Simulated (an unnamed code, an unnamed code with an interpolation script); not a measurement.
# Settings in Wannier-interpolated G0W0: Ba2NaReO6 (Fm-3m)

Aim: vary the Wannier model and the GW settings for Ba2NaReO6 (Fm-3m) and see what the interpolated bands lose.

Calculated with the unnamed code; maximally localised Wannier functions, LDA, plane waves, PAW; PAW set soft_1.

Most raw output is cut from this account.

**1. The structure**

The structure is cubic, space group Fm-3m (No. 225). Conventional cell: a = 8.278 Å, b = 8.278 Å, c = 8.278 Å, α = 90.00°, β = 90.00°, γ = 90.00°. Nearest to Na lie 6 O at 2.28 Å. Nearest to Ba lie 12 O at 2.93 Å. Nearest to Re lie 6 O at 1.85 Å. Nearest to O lie 1 Re at 1.85 Å and 1 Na at 2.28 Å and 4 Ba at 2.93 Å. Farther neighbours and most contacts between anions are not listed.

The cell and positions come from the Crystallography Open Database and are kept as given unless a step says otherwise. Spin-orbit coupling is left out unless a step names it.

**2. Wannier model on 8×8×8**

The input, input.yaml:

```yaml
crystal:
  lattice:
    - [0.0, 4.139, 4.139]
    - [4.139, 0.0, 4.139]
    - [4.139, 4.139, 0.0]
  atoms:
    - { symbol: Na, position: [0.5, 0.5, 0.5] }
    - { symbol: Ba, position: [0.25, 0.25, 0.25] }
    - { symbol: Ba, position: [0.75, 0.75, 0.75] }
    - { symbol: Re, position: [0.0, 0.0, 0.0] }
    - { symbol: O, position: [0.776, 0.224, 0.224] }
    - { symbol: O, position: [0.224, 0.776, 0.224] }
    - { symbol: O, position: [0.224, 0.776, 0.776] }
    - { symbol: O, position: [0.776, 0.224, 0.776] }
    - { symbol: O, position: [0.224, 0.224, 0.776] }
    - { symbol: O, position: [0.776, 0.776, 0.224] }
kpoints:
  mp_grid: { grid: [4, 4, 4] }
hamiltonian:
  xc: lda
  pseudopotentials: { kind: paw, paw: { folder: soft_1 }, xc_functional: pbe }
scf:
  occupations: { method: fixed }
  n_extra_bands: 75
output:
  wannier:
    kmesh: [8, 8, 8]
    projections: [{ species: O, l: p, shell: 2 }, { species: Re, l: d, shell: 5 }]
    minimise: true
    write_hr: true
    seedname: w
    conv_tol: 1.0e-06
    max_iter: 20000
    stability_check: false
    disentanglement:
      window: [5.25, 18.14]
      frozen_window: [5.25, 13.1]
      conv_tol: 1.0e-08
```

Run with:

```console
dft run input.yaml --threads 8 --pin off --max-ram 18432MiB --backend cpu --events-out ev --progress --plain --runs-dir out
```

The job ended after 22 s (8 threads of AMD EPYC 7B13 (Zen 3), shared host; peak memory 3.6 GiB).

The run ended with an error after its SCF cycle had converged; no result of it is taken.

The program's message: “Error: <dir> a combination of the trial orbitals is all but absent from every band inside the outer window at ik = 36: its weight there is 5.1e-15 of the largest combination's or less, which the compu …”

**3. Wannier model on 8×8×8**

Changes to input.yaml since step 2:

```diff
@@ -35,3 +35,3 @@
     disentanglement:
-      window: [5.25, 18.14]
+      window: [5.25, 18.36]
       frozen_window: [5.25, 13.1]
```

Run time: 23 s. Hardware: 8 threads; peak memory 3.7 GiB.

The run ended with an error after its SCF cycle had converged; no result of it is taken.

The program's message: “Error: <dir> a combination of the trial orbitals is all but absent from every band inside the outer window at ik = 36: its weight there is 5.1e-15 of the largest combination's or less, which the compu …”

**4. Wannier model on 8×8×8**

Localised functions give a small Hamiltonian that interpolates between mesh points at no cost.

Changes to input.yaml since step 3:

```diff
@@ -35,4 +35,4 @@
     disentanglement:
-      window: [5.25, 18.36]
-      frozen_window: [5.25, 13.1]
+      window: [3.06, 18.09]
+      frozen_window: [3.06, 13.1]
       conv_tol: 1.0e-08
```

Run time: 25 s. Hardware: 8 threads; peak memory 3.6 GiB; 1.9 min of CPU time.

This step gave:

* gauge-invariant spread: 29.92 Å²
* diagonal spread: 0.001297 Å²
* off-diagonal spread: 0.6910 Å²
* total spread: 30.61 Å²
* least projectability: 0.4053
* localisation steps: 50
* disentanglement steps: 223
* r.m.s. interpolation error: 5.21e-5 eV
* r.m.s. error near the gap: 5.94e-5 eV

Near the gap the model misses directly solved bands by 0.1 meV r.m.s. and by 0 meV at most in the window tested. This tests the starting bands, not the corrections carried with them.

Frozen up to 4.70 eV; above it the model need not follow the bands. The electronic bands at the labelled points (eV, zero at the valence-band top):

| point | band 37 | band 38 | band 39 | band 40 | band 41 | band 42 | band 43 | band 44 |
| --- | --- | --- | --- | --- | --- | --- | --- | --- |
| Γ | -0.44 | 0.00 | 0.00 | 0.00 | 2.76 | 2.76 | 2.76 | 9.17 |
| halfway | -0.64 | -0.27 | -0.27 | -0.02 | 2.41 | 3.01 | 3.01 | 8.38 |
| X | -0.72 | -0.67 | -0.67 | -0.05 | 2.10 | 3.23 | 3.23 | 7.43 |
| halfway | -0.69 | -0.69 | -0.66 | -0.08 | 2.18 | 3.17 | 3.19 | 7.52 |
| U | -0.64 | -0.59 | -0.59 | -0.17 | 2.38 | 3.03 | 3.11 | 7.78 |
| jump to K | -0.64 | -0.59 | -0.59 | -0.17 | 2.38 | 3.03 | 3.11 | 7.78 |
| halfway | -0.59 | -0.23 | -0.22 | -0.17 | 2.70 | 2.85 | 2.86 | 8.81 |
| Γ | -0.44 | 0.00 | 0.00 | 0.00 | 2.76 | 2.76 | 2.76 | 9.17 |
| halfway | -0.54 | -0.16 | -0.16 | -0.12 | 2.71 | 2.83 | 2.83 | 8.96 |
| L | -0.55 | -0.42 | -0.42 | -0.26 | 2.68 | 2.86 | 2.86 | 8.75 |
| halfway | -0.63 | -0.53 | -0.36 | -0.30 | 2.69 | 2.75 | 3.04 | 8.25 |
| W | -0.77 | -0.75 | -0.32 | -0.32 | 2.66 | 2.66 | 3.22 | 7.82 |
| halfway | -0.74 | -0.72 | -0.58 | -0.12 | 2.27 | 3.05 | 3.22 | 7.60 |
| X | -0.72 | -0.67 | -0.67 | -0.05 | 2.10 | 3.23 | 3.23 | 7.43 |

The same for Kohn-Sham, solved directly:

| point | band 37 | band 38 | band 39 | band 40 | band 41 | band 42 | band 43 | band 44 |
| --- | --- | --- | --- | --- | --- | --- | --- | --- |
| Γ | -0.44 | 0.00 | 0.00 | 0.00 | 2.76 | 2.76 | 2.76 | 4.71 |
| X | -0.72 | -0.67 | -0.67 | -0.05 | 2.10 | 3.23 | 3.23 | 6.21 |
| U | -0.64 | -0.59 | -0.59 | -0.17 | 2.38 | 3.03 | 3.11 | 6.58 |
| K | -0.64 | -0.59 | -0.59 | -0.17 | 2.38 | 3.03 | 3.11 | 6.58 |
| Γ | -0.44 | 0.00 | 0.00 | 0.00 | 2.76 | 2.76 | 2.76 | 4.71 |
| L | -0.55 | -0.42 | -0.42 | -0.26 | 2.68 | 2.86 | 2.86 | 6.71 |
| W | -0.77 | -0.75 | -0.32 | -0.32 | 2.66 | 2.66 | 3.22 | 6.82 |
| X | -0.72 | -0.67 | -0.67 | -0.05 | 2.10 | 3.23 | 3.23 | 6.21 |

**5. Wannier model on 4×4×4**

Changes to input.yaml since step 4:

```diff
@@ -26,3 +26,3 @@
   wannier:
-    kmesh: [8, 8, 8]
+    kmesh: [4, 4, 4]
     projections: [{ species: O, l: p, shell: 2 }, { species: Re, l: d, shell: 5 }]
```

Elapsed: 5.2 s, on 8 threads; peak memory 1.1 GiB.

Numbers from this step:

```yaml
gauge_invariant_spread: 28.20 Å²
diagonal_spread: 0.001093 Å²
off_diagonal_spread: 0.7722 Å²
total_spread: 28.97 Å²
least_projectability: 0.4101
localisation_steps: 20
disentanglement_steps: 64
r_m_s_interpolation_error: 6.10e-4 eV
r_m_s_error_near_the_gap: 7.17e-4 eV
```

Near the gap the model misses directly solved bands by 0.7 meV r.m.s. and by 4 meV at most in the window tested. This tests the starting bands, not the corrections carried with them.

Frozen up to 4.70 eV; above it the model need not follow the bands. The electronic bands at the labelled points (eV, zero at the valence-band top; v1 is the highest filled band, c1 the lowest empty one):

| point | v4 | v3 | v2 | v1 | c1 | c2 | c3 | c4 |
| --- | --- | --- | --- | --- | --- | --- | --- | --- |
| Γ | -0.44 | 0.00 | 0.00 | 0.00 | 2.76 | 2.76 | 2.76 | 9.17 |
| halfway | -0.64 | -0.27 | -0.27 | -0.02 | 2.41 | 3.01 | 3.01 | 8.41 |
| X | -0.72 | -0.67 | -0.67 | -0.05 | 2.10 | 3.23 | 3.23 | 7.44 |
| halfway | -0.69 | -0.69 | -0.66 | -0.08 | 2.18 | 3.17 | 3.19 | 7.53 |
| U | -0.64 | -0.59 | -0.59 | -0.17 | 2.38 | 3.03 | 3.11 | 7.79 |
| jump to K | -0.64 | -0.59 | -0.59 | -0.17 | 2.38 | 3.03 | 3.11 | 7.79 |
| halfway | -0.59 | -0.24 | -0.22 | -0.17 | 2.70 | 2.85 | 2.86 | 8.82 |
| Γ | -0.44 | 0.00 | 0.00 | 0.00 | 2.76 | 2.76 | 2.76 | 9.17 |
| halfway | -0.54 | -0.16 | -0.16 | -0.12 | 2.71 | 2.83 | 2.83 | 8.97 |
| L | -0.55 | -0.42 | -0.42 | -0.26 | 2.68 | 2.86 | 2.86 | 8.77 |
| halfway | -0.63 | -0.53 | -0.36 | -0.30 | 2.69 | 2.75 | 3.03 | 8.27 |
| W | -0.77 | -0.75 | -0.32 | -0.32 | 2.66 | 2.66 | 3.22 | 7.84 |
| halfway | -0.74 | -0.72 | -0.58 | -0.12 | 2.27 | 3.05 | 3.22 | 7.61 |
| X | -0.72 | -0.67 | -0.67 | -0.05 | 2.10 | 3.23 | 3.23 | 7.44 |

The same for Kohn-Sham, solved directly:

| point | v4 | v3 | v2 | v1 | c1 | c2 | c3 | c4 |
| --- | --- | --- | --- | --- | --- | --- | --- | --- |
| Γ | -0.44 | 0.00 | 0.00 | 0.00 | 2.76 | 2.76 | 2.76 | 4.71 |
| X | -0.72 | -0.67 | -0.67 | -0.05 | 2.10 | 3.23 | 3.23 | 6.21 |
| U | -0.64 | -0.59 | -0.59 | -0.17 | 2.38 | 3.03 | 3.11 | 6.58 |
| K | -0.64 | -0.59 | -0.59 | -0.17 | 2.38 | 3.03 | 3.11 | 6.58 |
| Γ | -0.44 | 0.00 | 0.00 | 0.00 | 2.76 | 2.76 | 2.76 | 4.71 |
| L | -0.55 | -0.42 | -0.42 | -0.26 | 2.68 | 2.86 | 2.86 | 6.71 |
| W | -0.77 | -0.75 | -0.32 | -0.32 | 2.66 | 2.66 | 3.22 | 6.82 |
| X | -0.72 | -0.67 | -0.67 | -0.05 | 2.10 | 3.23 | 3.23 | 6.21 |

**6. A faulty Wannier input**

Changes to input.yaml since step 5:

```diff
@@ -35,4 +35,4 @@
     disentanglement:
-      window: [3.06, 18.09]
-      frozen_window: [3.06, 13.1]
+      window: [3.06, 10.5]
+      frozen_window: [3.06, 10.3]
       conv_tol: 1.0e-08
```

Run time: 4 s. Hardware: 8 threads; peak memory 1.1 GiB.

The self-consistent loop converged; the step after it was not made. The program's words: output.wannier: at mesh point 0 (counted from 0) output.wannier.disentanglement.window holds 18 states for 23 functions, beside 0 of inner shells that are left out. Raise the window's top, and output.wannier.disentanglement.top_band where it is typed. No Wannier file is written

The fault put into this input: an outer window with too few states.

**7. G0W0: 4×4×4 mesh, 591 empty bands, screening to 150 eV, PAW set soft_1 files**

Now the one-shot GW correction: screening in the RPA, then the self-energy of the levels asked for.

This step: G0W0 on LDA, plane waves, PAW; PAW set soft_1.

input.yaml, the sections that differ from step 6:

```yaml
scf:
  occupations: { method: fixed }
gw:
  n_empty_bands: 591
  ecut_chi: 150.0
  qp_bands: [v18, c5]
  screening: { model: contour_deformation }
# crystal, kpoints, hamiltonian: as in step 6
# output: removed
```

It took 6 min on 8 threads; peak memory 4.8 GiB; 44 min of CPU time.

The G0W0 gap on the mesh is 3.671 eV.

**8. G0W0: 2×2×2 mesh, 591 empty bands, screening to 150 eV, PAW set soft_1 files**

Changes to input.yaml since step 7:

```diff
@@ -17,3 +17,3 @@
 kpoints:
-  mp_grid: { grid: [4, 4, 4] }
+  mp_grid: { grid: [2, 2, 2] }
 hamiltonian:
```

Wall time 31 s (8 threads); peak memory 2.1 GiB.

The G0W0 gap on the mesh is 3.631 eV.

**9. G0W0: 4×4×4 mesh, 274 empty bands, screening to 90 eV, PAW set soft_1 files**

Changes to input.yaml since step 8:

```diff
@@ -17,3 +17,3 @@
 kpoints:
-  mp_grid: { grid: [2, 2, 2] }
+  mp_grid: { grid: [4, 4, 4] }
 hamiltonian:
@@ -24,4 +24,4 @@
 gw:
-  n_empty_bands: 591
-  ecut_chi: 150.0
+  n_empty_bands: 274
+  ecut_chi: 90
   qp_bands: [v18, c5]
```

Elapsed: 77 s, on 8 threads; peak memory 1.9 GiB.

The G0W0 gap on the mesh is 3.672 eV.

**10. G0W0: 4×4×4 mesh, 591 empty bands, screening to 150 eV, plasmon pole, PAW set soft_1 files**

Changes to input.yaml since step 9:

```diff
@@ -24,5 +24,5 @@
 gw:
-  n_empty_bands: 274
-  ecut_chi: 90
+  n_empty_bands: 591
+  ecut_chi: 150.0
   qp_bands: [v18, c5]
-  screening: { model: contour_deformation }
+  screening: { model: godby_needs }
```

It took 8.3 min on 8 threads; peak memory 4.7 GiB; 63 min of CPU time.

The G0W0 gap on the mesh is 3.695 eV.

**11. Interpolated results**

Times are wall times on 8 threads of AMD EPYC 7B13 (Zen 3), shared host, good to a factor of about two.

| GW mesh | empty bands | cutoff (eV) | frequency | gap on mesh (eV) | gap over zone (eV) | direct gap (eV) | valence width (eV) | GW time |
| --- | --- | --- | --- | --- | --- | --- | --- | --- |
| 4×4×4 | 591 | 150 | contour deformation | 3.671 | 3.671 | 3.727 | 5.329 | 6 min |
| 2×2×2 | 591 | 150 | contour deformation | 3.631 | 3.651 | 3.705 | 5.387 | 31 s |
| 4×4×4 | 274 | 90 | contour deformation | 3.672 | 3.672 | 3.731 | 5.440 | 77 s |
| 4×4×4 | 591 | 150 | plasmon pole | 3.695 | 3.695 | 3.757 | 5.473 | 8.3 min |

**12. Outcome**

| Item | Value |
| --- | --- |
| 4×4×4 mesh, 591 empty bands, screening to 150 eV, PAW set soft_1 files | 3.67 eV |
| 2×2×2 mesh, 591 empty bands, screening to 150 eV, PAW set soft_1 files | 3.65 eV |
| 4×4×4 mesh, 274 empty bands, screening to 90 eV, PAW set soft_1 files | 3.67 eV |
| 4×4×4 mesh, 591 empty bands, screening to 150 eV, plasmon pole, PAW set soft_1 files | 3.69 eV |

In words: The largest change, +0.02 eV in the gap over the zone, comes with 4×4×4 mesh, 591 empty bands, screening to 150 eV, plasmon pole, PAW set soft_1 files. The first run is a reference, not a converged one, and where a row moves several settings no single cause can be named. Rows on another GW mesh add that mesh's corrections to the bands of the one model. With 2×2×2 mesh, 591 empty bands, screening to 150 eV, PAW set soft_1 files the gap over the zone moves by −0.02 eV and that on the mesh by −0.04 eV. With 4×4×4 mesh, 274 empty bands, screening to 90 eV, PAW set soft_1 files the gap over the zone moves by +0.001 eV and that on the mesh by +0.001 eV. With 4×4×4 mesh, 591 empty bands, screening to 150 eV, plasmon pole, PAW set soft_1 files the gap over the zone moves by +0.02 eV and that on the mesh by +0.02 eV. Gaps over the zone and on the mesh differ where an edge lies off the mesh, or where a GW run starts from another density: the starting gap over the zone is 2.098 eV, on the GW meshes it is 2.098 eV and 2.078 eV. The runs have no spin polarisation. For a closed low-spin shell that is the natural state; where a d or f shell is open it is a constraint, and the gap is then not the crystal's own. The many-body steps are scalar-relativistic: spin-orbit coupling is not in them.

[Paths, hosts, dates, memory and timing lines, banners, echoed tables and standing remarks are left out of the program output.]

[Logs are printed without paths, hosts, clocks, repeated set-up lines and the standing remarks that a program may print on its own settings, such as how far it seeks lower states.]

[Runs of the session that timed out or met a known fault of the program may be left out.]

[Hosts, paths, dates, database ids (printed as entryN), source tags and the programs' standing remarks are cut or masked in the printed files.]
